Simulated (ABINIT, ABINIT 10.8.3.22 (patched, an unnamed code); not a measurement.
# BaLiF3 (Pm-3m): bands and cutoff in G0W0 with ABINIT

Aim: raise bands and screening cutoff together for BaLiF3 (Pm-3m) and follow gap and time.

Calculated with ABINIT 10.8.3.22 (patched build); LDA and many-body steps on it, plane waves.

## (1) The structure

Symmetry: Pm-3m, No. 221, cubic system. Conventional cell: a = 3.989 Å, b = 3.989 Å, c = 3.989 Å, α = 90.00°, β = 90.00°, γ = 90.00°. Nearest to Ba lie 12 F at 2.82 Å. Nearest to Li lie 6 F at 1.99 Å. Nearest to F lie 2 Li at 1.99 Å and 4 Ba at 2.82 Å. Farther neighbours and most contacts between anions are not listed.

Structure file:

```cif
data_structure
_symmetry_space_group_name_H-M 'P 1'
_symmetry_Int_Tables_number 1
_cell_length_a 3.9886
_cell_length_b 3.9886
_cell_length_c 3.9886
_cell_angle_alpha 90.000
_cell_angle_beta 90.000
_cell_angle_gamma 90.000
_cell_volume 63.45
loop_
_atom_site_label
_atom_site_type_symbol
_atom_site_fract_x
_atom_site_fract_y
_atom_site_fract_z
_atom_site_occupancy
Ba1 Ba 0.00000 0.00000 0.00000 1
Li2 Li 0.50000 0.50000 0.50000 1
F3 F 0.00000 0.50000 0.50000 1
F4 F 0.50000 0.50000 0.00000 1
F5 F 0.50000 0.00000 0.50000 1
```

The cell and positions are those that the Materials Project relaxed with its own functionals (PBE, PBE+U or r2SCAN), kept fixed. Spin-orbit coupling is left out unless a step names it.

## (2) Empty states on the mesh, 2×2×2 mesh, 132 bands

This step: ABINIT 10.8.3.22 (patched build); DFT, LDA, plane waves, norm-conserving pseudopotentials.

The sums over transitions need many empty states on a uniform mesh; this step solves for them.

File run.abi:

```
acell 3*1.0 Angstrom
rprim 
  3.988581640000 0.000000000000 0.000000000000
  0.000000000000 3.988581640000 0.000000000000
  0.000000000000 0.000000000000 3.988581640000
ntypat 3
znucl 56 3 9
natom 5
typat 1 2 3 3 3
xred 
  0.000000000000 0.000000000000 0.000000000000
  0.500000000000 0.500000000000 0.500000000000
  0.000000000000 0.500000000000 0.500000000000
  0.500000000000 0.500000000000 0.000000000000
  0.500000000000 0.000000000000 0.500000000000
pp_dirpath "pseudos"
pseudos "Ba.upf, Li.upf, F.upf"
ecut 36
ngkpt 2 2 2
nshiftk 1
shiftk 0 0 0
kptopt 1
chksymbreak 0
iscf -2
irdden 1
istwfk *1
nband 132
nbdbuf 12
tolwfr 1e-09
nstep 60
prtvol 0
indata_prefix "in"
outdata_prefix "out"
tmpdata_prefix "tmp"
```

Launch:

```sh
$ abinit run.abi > log
```

Numbers of over 12 decimals in the logs are rounded to 6 here.

What it wrote:

```text
.Version 10.8.3.22 of ABINIT. v10.8.2 released Aug 2026.

 Symmetries : space group Pm -3 m (#221); Bravais cP (primitive cubic)
[... echo of the input left out ...]
== DATASET  1 ==================================================================
-   mpi_nproc: 1, omp_nthreads: -1 (-1 if OMP is not activated)

--- !DatasetInfo
iteration_state: {dtset: 1, }
dimensions: {natom: 5, nkpt: 4, mband: 132, nsppol: 1, nspinor: 1, nspden: 1, mpw: 4468, }
cutoff_energies: {ecut:  36.0, pawecutdg:  -1.0, }
[...]
2.80695    2.80695    2.80695    2.81625    2.81625    2.81625    2.87280    2.87280
   2.87280    2.92616    2.92616    2.92616    2.97024    2.97025    3.00937    3.00987
   3.02091    3.02134    3.02390    3.02416
 prteigrs : prtvol=0 or 1, do not print more k-points.

== END DATASET(S) ==============================================================
================================================================================

 -outvars: echo values of variables after computation  --------
            nband         132
             nkpt           4
          spgroup         221
 [... the other variables as echoed above ...]

 Calculation completed.
```

It took 2 min on 1 MPI rank of Arm Neoverse V1, shared host; peak memory 0.11 GiB.

This step gave:

```yaml
gap: 6.550 eV
k_of_the_valence_top: 0, 0, 0
k_of_the_conduction_bottom: 0, 0, 0
least_direct_gap: 6.550 eV
k_points_computed: 4
lowest_point_of_the_top_converged_band_above_the_valence_top: 73.5954 eV
```

On this mesh the gap is 6.550 eV.

The density comes from a self-consistent run that is not shown.

## (3) Screening, 2×2×2 mesh, 29 bands, screening to 62.6 eV

The RPA dielectric matrix is built and inverted for each q.

This step: RPA screening on LDA, plane waves, norm-conserving pseudopotentials.

run.abi: that of step 2 with these lines changed.

```diff
@@ -23,10 +23,11 @@
 chksymbreak 0
-iscf -2
-irdden 1
 istwfk *1
-nband 132
-nbdbuf 12
-tolwfr 1e-09
-nstep 60
-prtvol 0
+occopt 1
+irdwfk 1
+optdriver 3
+nband 29
+ecuteps 2.3
+inclvkb 2
+awtr 1
+symchi 1
 indata_prefix "in"
```

Launch:

```sh
$ abinit run.abi > log
```

What it wrote:

```text
.Version 10.8.3.22 of ABINIT. v10.8.2 released Aug 2026.

 Symmetries : space group Pm -3 m (#221); Bravais cP (primitive cubic)
[... echo of the input left out ...]
== DATASET  1 ==================================================================
-   mpi_nproc: 1, omp_nthreads: -1 (-1 if OMP is not activated)

--- !DatasetInfo
iteration_state: {dtset: 1, }
dimensions: {natom: 5, nkpt: 4, mband: 29, nsppol: 1, nspinor: 1, nspden: 1, mpw: 4468, }
cutoff_energies: {ecut:  36.0, pawecutdg:  -1.0, }
electrons: {nelect:   3.40000000E+01, charge:   0.00000000E+00, occopt:   1.00000000E+00, tsmear:   1.00000000E-02, }

 SCREENING: Calculation of the susceptibility and dielectric matrices

 Based on a program developped by R.W. Godby, V. Olevano, G. Onida, and L. Reining.
 Incorporated in ABINIT by V. Olevano, G.-M. Rignanese, and M. Torrent.
.Using double precision arithmetic ; gwpc =  8

[... cell and pseudopotentials left out ...]
--------------------------------------------------------------------------------

 ==== K-mesh for the wavefunctions ====
 Number of points in the irreducible wedge :     4
[... list of points left out ...]
 Together with 48 symmetry operations and time-reversal symmetry
 yields     8 points in the full Brillouin Zone.

 ==== Q-mesh for the screening function ====
 Number of points in the irreducible wedge :     4
[... list of points left out ...]
 Together with 48 symmetry operations and time-reversal symmetry
 yields     8 points in the full Brillouin Zone.

 setmesh: FFT mesh size selected  =    25x   25x   25
          total number of points  =        15625

 vcoul_init : cutoff-mode = AUXILIARY_FUNCTION
 q-points for optical limit:   1
     1)      0.000010    0.000020    0.000030

- screening: taking advantage of time-reversal symmetry
- Maximum band index for partially occupied states nbvw = 17
- Remaining bands to be divided among processors   nbcw = 12
- Number of bands treated by each node ~12

 Number of electrons calculated from density =   34.0000; Expected =   34.0000
 average of density, n =  0.079401
 r_s =    1.4433
 omega_plasma =   27.1812 [eV]

 calculating chi0 at frequencies [eV] :
  1    0.000000E+00    0.000000E+00
  2    0.000000E+00    2.718123E+01

--------------------------------------------------------------------------------
  q-point number  1        q = ( 0.000000, 0.000000, 0.000000) [r.l.u.]
--------------------------------------------------------------------------------
[... chi0 elements left out ...]
 For q-point:  0.000010 0.000020 0.000030
  dielectric constant =   2.5032
  dielectric constant without local fields =   2.6655

  Average fulfillment of the sum rule on Im[epsilon] for q-point    1 :     15.71  [%]
[... wings left out ...]
  q-point number  2        q = ( 0.500000, 0.000000, 0.000000) [r.l.u.]
--------------------------------------------------------------------------------
[... chi0 elements left out ...]
  Average fulfillment of the sum rule on Im[epsilon] for q-point    2 :     25.61  [%]

 [... 2 further q-points ...]
```

The job ended after 7.8 s (1 MPI rank; peak memory 0.18 GiB).

This step gave:

* ε∞ with local fields, on this mesh, along the program's q direction: 2.503
* the same without local fields: 2.666
* plasma frequency: 27.18 eV
* plane waves in the screening matrix: 81

Local fields lower ε∞ by 6 %. On a Γ-centred mesh this coarse the value itself is usually too large, while a short band sum pulls it down.

## (4) 29 bands, 62.6 eV

The self-energy is evaluated for the states that the input lists, and the levels follow from it, in one-shot runs by the linearised quasiparticle equation.

This step: G0W0 on LDA, plane waves, norm-conserving pseudopotentials.

run.abi: that of step 3 with these lines changed.

```diff
@@ -26,8 +26,15 @@
 irdwfk 1
-optdriver 3
+optdriver 4
 nband 29
+gwcalctyp 0
+ecutsigx 36
+symsigma 1
+nkptgw 1
+kptgw 
+  0.0000000000 0.0000000000 0.0000000000
+bdgw 
+  15 19
 ecuteps 2.3
-inclvkb 2
-awtr 1
-symchi 1
+irdscr 1
+ppmodel 1
 indata_prefix "in"
```

Launch:

```sh
$ abinit run.abi > log
```

What it wrote:

```text
.Version 10.8.3.22 of ABINIT. v10.8.2 released Aug 2026.

 Symmetries : space group Pm -3 m (#221); Bravais cP (primitive cubic)
[... echo of the input left out ...]
== DATASET  1 ==================================================================
-   mpi_nproc: 1, omp_nthreads: -1 (-1 if OMP is not activated)

--- !DatasetInfo
iteration_state: {dtset: 1, }
dimensions: {natom: 5, nkpt: 4, mband: 29, nsppol: 1, nspinor: 1, nspden: 1, mpw: 4468, }
cutoff_energies: {ecut:  36.0, pawecutdg:  -1.0, }
electrons: {nelect:   3.40000000E+01, charge:   0.00000000E+00, occopt:   1.00000000E+00, tsmear:   1.00000000E-02, }

 SIGMA: Calculation of the GW corrections

 Based on a program developped by R.W. Godby, V. Olevano, G. Onida, and L. Reining.
 Incorporated in ABINIT by V. Olevano, G.-M. Rignanese, and M. Torrent.
.Using double precision arithmetic ; gwpc =  8

[... cell and pseudopotentials left out ...]
--------------------------------------------------------------------------------

 ==== K-mesh for the wavefunctions ====
 Number of points in the irreducible wedge :     4
[... list of points left out ...]
 Together with 48 symmetry operations and time-reversal symmetry
 yields     8 points in the full Brillouin Zone.

 ==== Q-mesh for screening function ====
 Number of points in the irreducible wedge :     4
[... list of points left out ...]
 Together with 48 symmetry operations and time-reversal symmetry
 yields     8 points in the full Brillouin Zone.

 vcoul_init : cutoff-mode = AUXILIARY_FUNCTION
 q-points for optical limit:   1
     1)      0.000010    0.000020    0.000030
 setmesh: FFT mesh size selected  =    45x   45x   45
          total number of points  =        91125

 Number of electrons calculated from density =   34.0000; Expected =   34.0000
 average of density, n =  0.079401
 r_s =    1.4433
 omega_plasma =   27.1812 [eV]

 === KS Band Gaps ===
  >>>> For spin  1
   Minimum direct gap =   6.5504 [eV], located at k-point      :   0.0000  0.0000  0.0000
   Fundamental gap    =   6.5504 [eV], Top of valence bands at :   0.0000  0.0000  0.0000
                                       Bottom of conduction at :   0.0000  0.0000  0.0000
 SIGMA fundamental parameters:
 PLASMON POLE MODEL  1
 number of plane-waves for SigmaX                 4385
 number of plane-waves for SigmaC and W             81
 number of plane-waves for wavefunctions          4385
 number of bands                                    29
 number of independent spin polarizations            1
 number of spinorial components                      1
 number of k-points in IBZ                           4
 number of q-points in IBZ                           4
 number of symmetry operations                      48
 number of k-points in BZ                            8
 number of q-points in BZ                            8
 number of frequencies for dSigma/dE                 9
 frequency step for dSigma/dE [eV]                0.25
 number of omega for Sigma on real axis              0
 max omega for Sigma on real axis  [eV]           0.00
 zcut for avoiding poles [eV]                     0.10

 EPSILON^-1 parameters (SCR file):
 dimension of the eps^-1 matrix on file             81
 dimension of the eps^-1 matrix used                81
 number of plane-waves for wavefunctions          4385
 number of bands                                    29
 number of q-points in IBZ                           4
 number of frequencies                               2
 number of real frequencies                          1
 number of imag frequencies                          1

 matrix elements of self-energy operator (all in [eV])

 Perturbative Calculation

--- !SelfEnergy_ee
iteration_state: {dtset: 1, }
kpoint     : [   0.000,    0.000,    0.000, ]
spin       : 1
KS_gap     :    6.550
QP_gap     :   11.193
Delta_QP_KS:    4.642
data: !SigmaeeData |
     Band     E0 <VxcDFT>   SigX SigC(E0)      Z dSigC/dE  Sig(E)    E-E0       E
       15   1.789 -22.500 -29.824   5.005   0.801  -0.248 -24.358  -1.858  -0.069
       16   1.789 -22.500 -29.824   5.005   0.801  -0.248 -24.358  -1.858  -0.069
       17   1.789 -22.500 -29.824   5.005   0.801  -0.248 -24.358  -1.858  -0.069
       18   8.340 -10.222  -4.967  -2.123   0.889  -0.125  -7.438   2.784  11.124
       19   8.340 -10.222  -4.967  -2.123   0.889  -0.125  -7.438   2.784  11.124

== END DATASET(S) ==============================================================
================================================================================

 -outvars: echo values of variables after computation  --------
           etotal      0.0000000000E+00
            nband          29
             nkpt           4
          spgroup         221
 [... the other variables as echoed above ...]

 Calculation completed.
```

Run time: 4.8 s. Hardware: 1 MPI rank; peak memory 0.21 GiB.

Numbers from this step:

```
G0W0 gap on the points computed              : 11.19 eV
starting gap on the mesh                     : 6.550 eV
k of the valence top                         : 0, 0, 0
k of the conduction bottom                   : 0, 0, 0
Z at the valence top                         : 0.801
Z at the conduction bottom                   : 0.889
least direct G0W0 gap on the computed points : 11.19 eV
```

The gap on the mesh goes from 6.55 eV to 11.19 eV, a correction of +4.64 eV.

## (5) Screening, 2×2×2 mesh, 59 bands, screening to 114.3 eV

This step: RPA screening on LDA, plane waves, norm-conserving pseudopotentials.

run.abi: that of step 4 with these lines changed.

```diff
@@ -26,15 +26,8 @@
 irdwfk 1
-optdriver 4
-nband 29
-gwcalctyp 0
-ecutsigx 36
-symsigma 1
-nkptgw 1
-kptgw 
-  0.0000000000 0.0000000000 0.0000000000
-bdgw 
-  15 19
-ecuteps 2.3
-irdscr 1
-ppmodel 1
+optdriver 3
+nband 59
+ecuteps 4.2
+inclvkb 2
+awtr 1
+symchi 1
 indata_prefix "in"
```

Launch:

```sh
$ abinit run.abi > log
```

What it wrote:

```text
.Version 10.8.3.22 of ABINIT. v10.8.2 released Aug 2026.

 Symmetries : space group Pm -3 m (#221); Bravais cP (primitive cubic)
[... echo of the input left out ...]
== DATASET  1 ==================================================================
-   mpi_nproc: 1, omp_nthreads: -1 (-1 if OMP is not activated)

--- !DatasetInfo
iteration_state: {dtset: 1, }
dimensions: {natom: 5, nkpt: 4, mband: 59, nsppol: 1, nspinor: 1, nspden: 1, mpw: 4468, }
cutoff_energies: {ecut:  36.0, pawecutdg:  -1.0, }
electrons: {nelect:   3.40000000E+01, charge:   0.00000000E+00, occopt:   1.00000000E+00, tsmear:   1.00000000E-02, }

 SCREENING: Calculation of the susceptibility and dielectric matrices

 Based on a program developped by R.W. Godby, V. Olevano, G. Onida, and L. Reining.
 Incorporated in ABINIT by V. Olevano, G.-M. Rignanese, and M. Torrent.
.Using double precision arithmetic ; gwpc =  8

[... cell and pseudopotentials left out ...]
--------------------------------------------------------------------------------

 ==== K-mesh for the wavefunctions ====
 Number of points in the irreducible wedge :     4
[... list of points left out ...]
 Together with 48 symmetry operations and time-reversal symmetry
 yields     8 points in the full Brillouin Zone.

 ==== Q-mesh for the screening function ====
 Number of points in the irreducible wedge :     4
[... list of points left out ...]
 Together with 48 symmetry operations and time-reversal symmetry
 yields     8 points in the full Brillouin Zone.

 setmesh: FFT mesh size selected  =    27x   27x   27
          total number of points  =        19683

 vcoul_init : cutoff-mode = AUXILIARY_FUNCTION
 q-points for optical limit:   1
     1)      0.000010    0.000020    0.000030

- screening: taking advantage of time-reversal symmetry
- Maximum band index for partially occupied states nbvw = 17
- Remaining bands to be divided among processors   nbcw = 42
- Number of bands treated by each node ~42

 Number of electrons calculated from density =   34.0000; Expected =   34.0000
 average of density, n =  0.079401
 r_s =    1.4433
 omega_plasma =   27.1812 [eV]

 calculating chi0 at frequencies [eV] :
  1    0.000000E+00    0.000000E+00
  2    0.000000E+00    2.718123E+01

--------------------------------------------------------------------------------
  q-point number  1        q = ( 0.000000, 0.000000, 0.000000) [r.l.u.]
--------------------------------------------------------------------------------
[... chi0 elements left out ...]
 For q-point:  0.000010 0.000020 0.000030
  dielectric constant =   2.6748
  dielectric constant without local fields =   2.8891

  Average fulfillment of the sum rule on Im[epsilon] for q-point    1 :     39.31  [%]
[... wings left out ...]
  q-point number  2        q = ( 0.500000, 0.000000, 0.000000) [r.l.u.]
--------------------------------------------------------------------------------
[... chi0 elements left out ...]
  Average fulfillment of the sum rule on Im[epsilon] for q-point    2 :     49.35  [%]

 [... 2 further q-points ...]
```

Run time: 23 s. Hardware: 1 MPI rank; peak memory 0.19 GiB.

Numbers from this step:

```
ε∞ with local fields, on this mesh, along the program's q direction : 2.675
the same without local fields                                       : 2.889
plasma frequency                                                    : 27.18 eV
plane waves in the screening matrix                                 : 179
```

[end of part 1 of 2]

[Paths, hosts, dates, memory and timing lines, banners, echoed tables and standing remarks are left out of the program output.]

[Logs are printed without paths, hosts, clocks, repeated set-up lines and the standing remarks that a program may print on its own settings, such as how far it seeks lower states.]

[Runs of the session that timed out or met a known fault of the program may be left out.]

[Hosts, paths, dates, database ids (printed as entryN), source tags and the programs' standing remarks are cut or masked in the printed files.]

[G0W0 gaps are taken among the corrected bands and points alone; a level outside them can change the order at an edge.]

[Where the unnamed code stands beside ABINIT at settings called matched, ABINIT's density can come from a denser mesh and the files from another edition; pairs whose starting gaps differed by over 0.03 eV were left out, so agreement reads better than it is.]
